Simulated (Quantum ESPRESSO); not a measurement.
**Angle-resolved view of monolayer T-ZrS2**

Wanted: the bands by layer, the work function or ionisation potential, and valence spectra of monolayer T-ZrS2.

Main program and level: Quantum ESPRESSO 7.5; DFT, PBEsol, plane waves, ultrasoft GBRV pseudopotentials, scalar-relativistic, in the first sound run; inputs show where later runs differ.

Most raw output is cut from this account.

**1. Starting point**

The cell holds 3 atoms: 2 S and 1 Zr. Cell: a = 3.630 Å, b = 3.630 Å, c = 17.916 Å, α = 90.0°, β = 90.0°, γ = 120.0°. It derives from ZrS2. How the cell was made: sheets cut from a layered crystal; 1 sheet. Regions: L1, 1 atom (1 S); L2, 1 atom (1 Zr); L3, 1 atom (1 S). Vacuum lies along c.

**2. Relaxing the atoms**

Levels and vacuum steps follow bond lengths, so the atoms are relaxed first. A dispersion term is on.

Contents of relax.in:

```
&control
  calculation = 'relax'
  prefix = 'pes'
  outdir = './tmp'
  pseudo_dir = './pp'
  tprnfor = .true.
  nstep = 45
  forc_conv_thr = 0.00117
/
&system
  ibrav = 0
  nat = 3
  ntyp = 2
  ecutwfc = 40.0
  ecutrho = 200.0
  occupations = 'smearing'
  nbnd = 20
  smearing = 'fd'
  degauss = 0.00147
  vdw_corr = 'dft-d3'
  dftd3_version = 4
/
&electrons
  conv_thr = 1.8e-08
  mixing_beta = 0.3
  electron_maxstep = 120
  mixing_mode = 'local-TF'
/
&ions
/
ATOMIC_SPECIES
S 32.0600 s_pbesol_v1.4.uspp.F.UPF
Zr 91.2240 zr_pbesol_v1.uspp.F.UPF
CELL_PARAMETERS angstrom
 3.629999041 0.000000000 0.000000000
 -1.814999520 3.143671385 0.000000000
 0.000000000 0.000000000 17.915640000
ATOMIC_POSITIONS crystal
S 0.333333333 0.666666667 0.581371360
Zr 0.000000000 0.000000000 0.500000000
S 0.666666667 0.333333333 0.418628640
K_POINTS automatic
6 6 1 0 0 0
```

Command:

```sh
$ OMP_NUM_THREADS=1 mpirun -n 4 pw.x -nk 4 -in relax.in > relax.out
```

Wall time 1.9 min (4 MPI ranks of Intel Xeon at 2.50GHz (Skylake/Cascade Lake), shared host); 7.5 min of CPU time.

Relaxation path:

| step | energy less that of the first step (eV) | largest force (eV/Å) |
| --- | --- | --- |
| 1 | 0.0000 | 0.1583 |
| 2 | -0.0009 | 0.1208 |
| 3 | -0.0016 | 0.0798 |
| 4 | -0.0022 | 0.0183 |

The atoms that moved most (Å):

| atom | dx | dy | dz | length |
| --- | --- | --- | --- | --- |
| S1 | 0.000 | 0.000 | -0.012 | 0.012 |
| S3 | 0.000 | 0.000 | 0.012 | 0.012 |

Final coordinates:

```cif
data_structure
_symmetry_space_group_name_H-M 'P 1'
_symmetry_Int_Tables_number 1
_cell_length_a 3.6300
_cell_length_b 3.6300
_cell_length_c 17.9156
_cell_angle_alpha 90.000
_cell_angle_beta 90.000
_cell_angle_gamma 120.000
_cell_volume 204.44
loop_
_atom_site_label
_atom_site_type_symbol
_atom_site_fract_x
_atom_site_fract_y
_atom_site_fract_z
_atom_site_occupancy
S1 S 0.33333 0.66667 0.58069 1
Zr2 Zr 0.00000 0.00000 0.50000 1
S3 S 0.66667 0.33333 0.41931 1
```

A gap read on the k-mesh alone can miss the band edges.

This step gave:

```
free energy       : -2007.3844 eV
Fermi energy      : -1.511 eV
gap on the k-mesh : 1.035 eV
```

The relaxation ends 0.7 meV an atom lower, with a largest force of 0.018 eV/Å.

**3. Self-consistent run**

The self-consistent run comes first.

Contents of scf.in:

```
&control
  calculation = 'scf'
  prefix = 'pes'
  outdir = './tmp'
  pseudo_dir = './pp'
  tprnfor = .true.
/
&system
  ibrav = 0
  nat = 3
  ntyp = 2
  ecutwfc = 40.0
  ecutrho = 200.0
  occupations = 'smearing'
  nbnd = 20
  smearing = 'fd'
  degauss = 0.00147
/
&electrons
  conv_thr = 1.8e-08
  mixing_beta = 0.3
  electron_maxstep = 120
  mixing_mode = 'local-TF'
/
ATOMIC_SPECIES
S 32.0600 s_pbesol_v1.4.uspp.F.UPF
Zr 91.2240 zr_pbesol_v1.uspp.F.UPF
CELL_PARAMETERS angstrom
 3.629999010 0.000000000 0.000000000
 -1.814999510 3.143669900 0.000000000
 0.000000000 0.000000000 17.915638700
ATOMIC_POSITIONS crystal
S 0.333333330 0.666666670 0.580689330
Zr 0.000000000 0.000000000 0.500000000
S 0.666666670 0.333333330 0.419310670
K_POINTS automatic
12 12 1 0 0 0
```

Command:

```sh
$ OMP_NUM_THREADS=1 mpirun -n 4 pw.x -nk 4 -in scf.in > scf.out
```

Elapsed: 64 s, on 4 MPI ranks.

This step gave:

```
free energy       : -2006.8052 eV
Fermi energy      : -1.507 eV
gap on the k-mesh : 1.043 eV
```

**4. Planar potential and vacuum level**

pp.x writes the bare plus Hartree potential and average.x takes its planar mean, whose flat part in the vacuum is the vacuum level.

Contents of pp.in:

```
&inputpp
  prefix = 'pes'
  outdir = './tmp'
  filplot = 'v.dat'
  plot_num = 11
/
```

Contents of average.in:

```
1
v.dat
1.0
400
3
3.779
```

Command:

```sh
$ OMP_NUM_THREADS=1 pp.x -in pp.in > pp.out
$ OMP_NUM_THREADS=1 average.x < average.in > average.out
```

The job ended after 5.3 s (1 MPI rank).

Numbers from this step:

| Item | Value |
| --- | --- |
| ionisation potential, upper face | 6.380 eV |
| upper vacuum level less the lowest empty level (Kohn–Sham affinity) | 5.337 eV |
| ionisation potential, lower face | 6.380 eV |

From the valence-band maximum. Table of planar mean, electrostatic potential by z:

| z (Å) | planar mean, electrostatic potential (eV) |
| --- | --- |
| 0 | 6.38 |
| 1 | 6.38 |
| 2 | 6.38 |
| 3 | 6.38 |
| 4 | 6.38 |
| 5 | 6.37 |
| 6 | 6.06 |
| 7 | -1.22 |
| 8 | -6.30 |
| 9 | -20.2 |
| 10 | -7.08 |
| 11 | 0.413 |
| 12 | 6.13 |
| 13 | 6.37 |
| 14 | 6.38 |
| 15 | 6.38 |
| 16 | 6.38 |
| 17 | 6.38 |

**5. Bands by layer**

The bands are solved at chosen points on the fixed potential, and their plane-wave coefficients give each state's share by layer.

Contents of bands.in:

```
&control
  calculation = 'bands'
  prefix = 'pes'
  outdir = './tmp'
  pseudo_dir = './pp'
  verbosity = 'high'
/
&system
  ibrav = 0
  nat = 3
  ntyp = 2
  ecutwfc = 40.0
  ecutrho = 200.0
  occupations = 'smearing'
  nbnd = 20
  smearing = 'fd'
  degauss = 0.00147
/
&electrons
  conv_thr = 1.8e-08
  mixing_beta = 0.3
  electron_maxstep = 120
  mixing_mode = 'local-TF'
  diago_full_acc = .true.
/
ATOMIC_SPECIES
S 32.0600 s_pbesol_v1.4.uspp.F.UPF
Zr 91.2240 zr_pbesol_v1.uspp.F.UPF
CELL_PARAMETERS angstrom
 3.629999010 0.000000000 0.000000000
 -1.814999510 3.143669900 0.000000000
 0.000000000 0.000000000 17.915638700
ATOMIC_POSITIONS crystal
S 0.333333330 0.666666670 0.580689330
Zr 0.000000000 0.000000000 0.500000000
S 0.666666670 0.333333330 0.419310670
K_POINTS crystal
48
 0.33333333 0.33333333 0.00000000 1
 0.31666667 0.31666667 0.00000000 1
 0.30000000 0.30000000 0.00000000 1
 0.28333333 0.28333333 0.00000000 1
 0.26666667 0.26666667 0.00000000 1
 0.25000000 0.25000000 0.00000000 1
 ! [... 40 more points ...]
 0.36666667 0.26666667 0.00000000 1
 0.35000000 0.30000000 0.00000000 1
```

Command:

```sh
$ OMP_NUM_THREADS=1 mpirun -n 4 pw.x -nk 4 -in bands.in > bands.out
```

The job ended after 60 s (4 MPI ranks).

A(k,E), total over k along the path and E. Zero: valence-band maximum.

Ten even steps from '_' (0.0 eV⁻¹) to '@' (4.3 eV⁻¹), each cell a mean:
```
____::------==##**====______--------==______________________
____________________________________________________________
..::----====--::____________________::--++**########**==::..
##====..______..==--..______..--====++==::..________..--++##
--==--==++====--..__::--==--::::--::____________________::--
______..::----==++####**--++##++..__________________::--____
______________________..--::__..::----------::..----..______
__________________________________________......____________
______________________::**::________________________________
__________..------++##**::++##**==--::______________________
______--==--__..--**==------====----==##%%**====--..________
====--..__..------..__________..::________..----==##==--====
######%%##**====________________..--____..........--##%%####
__..--======----======**%%**====--++**##****%%@@%%++----::__
%%**======++##**====--..__..::====++======----::----==--**%%
--======--....__::------::--------------::____________--==--
________________________________________..--------==--..____
____________________________________________________________
____________________________________________________________
____________________________________________________________
____________________________________________________________
____________________________________________________________
```
Columns: k along the path (Å⁻¹) from 0 to 2.73; rows upwards: E (eV) from -7.26 to 4.91.

A(k,E), top over k along the path and E. Zero: valence-band maximum.

Values in eV⁻¹, 12 rows by 16 columns, each cell a mean:
```
0.02 0.16 0.21 0.30 0.42 0.27 0.04 0.15 0.25 0.24 0.06 0.01 0.01 0.01 0.03 0.02
0.23 0.10 0.08 0.14 0.20 0.05 0.02 0.02 0.13 0.22 0.25 0.13 0.07 0.09 0.15 0.24
0.11 0.24 0.36 0.35 0.33 0.34 0.29 0.30 0.28 0.12 0.02 0.01 0.01 0.01 0.10 0.10
0.01 0.01 0.02 0.02 0.04 0.17 0.20 0.20 0.16 0.19 0.20 0.20 0.17 0.20 0.07 0.01
0.01 0.01 0.01 0.02 0.02 0.08 0.60 0.25 0.03 0.02 0.02 0.02 0.02 0.01 0.01 0.01
0.02 0.13 0.39 0.35 0.56 0.96 0.45 0.79 0.77 0.61 0.66 0.53 0.36 0.14 0.04 0.02
0.83 0.71 0.56 0.59 0.38 0.04 0.03 0.03 0.21 0.19 0.07 0.18 0.29 0.56 0.80 0.84
0.32 0.37 0.42 0.49 0.42 0.43 0.46 0.42 0.43 0.64 0.79 0.76 0.83 0.72 0.44 0.33
0.53 0.51 0.48 0.31 0.29 0.25 0.21 0.24 0.27 0.30 0.27 0.20 0.04 0.11 0.40 0.51
0.01 0.01 0.01 0.01 0.01 0.01 0.01 0.01 0.01 0.01 0.01 0.09 0.23 0.17 0.02 0.01
0.00 0.00 0.00 0.00 0.00 0.00 0.00 0.00 0.00 0.00 0.00 0.00 0.00 0.00 0.00 0.00
0.00 0.00 0.00 0.00 0.00 0.00 0.00 0.00 0.00 0.00 0.00 0.00 0.00 0.00 0.00 0.00
```
Columns: k along the path (Å⁻¹) from 0 to 2.73; rows upwards: E (eV) from -7.26 to 4.91.

A(k,E), middle over k along the path and E. Zero: valence-band maximum.

Ten even steps from '_' (0.00 eV⁻¹) to '@' (2.25 eV⁻¹), each cell a mean:
```
____..::::::::++==--::______::::::::--______________________
______________________________________________..____________
..--++++++++--::____________________..--++##@@@@@@@@##++--..
##==--..______..::::..________..::==++++--..________..--++##
--------==----::..__....::....::--::____________________::--
______....------++####**==++**==..__________________..::____
______________________..--::____::::::::::......::..________
____________________________________________________________
____________________________________________________________
________________........____........________________________
________..______................__....::::......____________
__..________....____________________________......::......__
--------::::....__________________..______________..::------
____....::::....::::::==++==--::::::::----::------::....____
::::..::::::====----::______..::----::......________......::
..........______..::--::::::::::::::::::..____________......
__________________________________________............______
____________________________________________________________
____________________________________________________________
____________________________________________________________
____________________________________________________________
____________________________________________________________
```
Columns: k along the path (Å⁻¹) from 0 to 2.73; rows upwards: E (eV) from -7.26 to 4.91.

Peaks of A(k,E) at the labelled points: for each region the eleven nearest the zero at most, each over 6 % of that point's highest, and the highest may be left out; weight and spread sum the levels within three half widths or 0.3 eV, so near peaks share levels. Peaks of the spectral function, the first 40 of 62 rows:

| point | weight on | E (eV) | A (1/eV) | weight near the peak | rms spread of levels (eV) |
| --- | --- | --- | --- | --- | --- |
| K | total | -3.36 | 12.96 | 3 | 0.075 |
| K | total | -3.22 | 7.44 | 3 | 0.075 |
| K | total | -1.88 | 12.76 | 3 | 0.123 |
| K | total | -1.62 | 6.737 | 3 | 0.123 |
| K | total | 2.4 | 6.197 | 1 | 0 |
| K | total | 3.18 | 12.69 | 2 | 0 |
| K | top | -3.36 | 3.47 | 0.84 | 0.077 |
| K | top | -3.22 | 2.238 | 0.84 | 0.077 |
| K | top | -1.88 | 3.462 | 0.914 | 0.129 |
| K | top | -1.62 | 2.481 | 0.914 | 0.129 |
| K | top | 2.4 | 0.552 | 0.088 | 0 |
| K | top | 3.18 | 1.703 | 0.268 | 0 |
| K | middle | -3.36 | 2.305 | 0.492 | 0.07 |
| K | middle | -3.22 | 1.042 | 0.492 | 0.07 |
| K | middle | -1.88 | 3.513 | 0.611 | 0.073 |
| K | middle | -1.62 | 0.448 | 0.611 | 0.073 |
| K | middle | 2.4 | 3.168 | 0.511 | 0 |
| K | middle | 3.18 | 6.64 | 1.047 | 0 |
| Γ | total | -3.88 | 6.216 | 1 | 0 |
| Γ | total | -2.7 | 12.73 | 2 | 0 |
| Γ | total | -0.92 | 6.423 | 1 | 0 |
| Γ | total | 0 | 12.75 | 2 | 0 |
| Γ | total | 1.62 | 12.47 | 2 | 0 |
| Γ | total | 2.56 | 6.225 | 1 | 0 |
| Γ | top | -3.88 | 1.537 | 0.247 | 0 |
| Γ | top | -2.7 | 2.87 | 0.451 | 0 |
| Γ | top | -0.92 | 1.937 | 0.301 | 0 |
| Γ | top | 0 | 5.037 | 0.791 | 0 |
| Γ | top | 1.62 | 1.309 | 0.209 | 0 |
| Γ | top | 2.56 | 1.704 | 0.275 | 0 |
| Γ | middle | -3.88 | 2.526 | 0.407 | 0 |
| Γ | middle | -2.7 | 4.598 | 0.723 | 0 |
| Γ | middle | -0.92 | 1.292 | 0.201 | 0 |
| Γ | middle | 0 | 0.824 | 0.128 | 0 |
| Γ | middle | 1.62 | 7.109 | 1.143 | 0 |
| Γ | middle | 2.56 | 1.488 | 0.237 | 0 |
| M | total | -4.42 | 6.383 | 1 | 0 |
| M | total | -2.84 | 6.555 | 1 | 0 |
| M | total | -2.48 | 7.365 | 2 | 0.064 |
| M | total | -2.36 | 7.326 | 2 | 0.064 |

(Part 1 of 2 ends here.)

[Logs are printed without paths, hosts, clocks, repeated set-up lines and the standing remarks that a program may print on its own settings, such as how far it seeks lower states.]

[Hosts, paths, dates, database ids (printed as entryN), source tags and the programs' standing remarks are cut or masked in the printed files.]

[Maps of the electrostatic potential energy from the unnamed code leave out the sawtooth potential of an applied field or a dipole correction, so their vacuum need not be flat; work functions include it.]
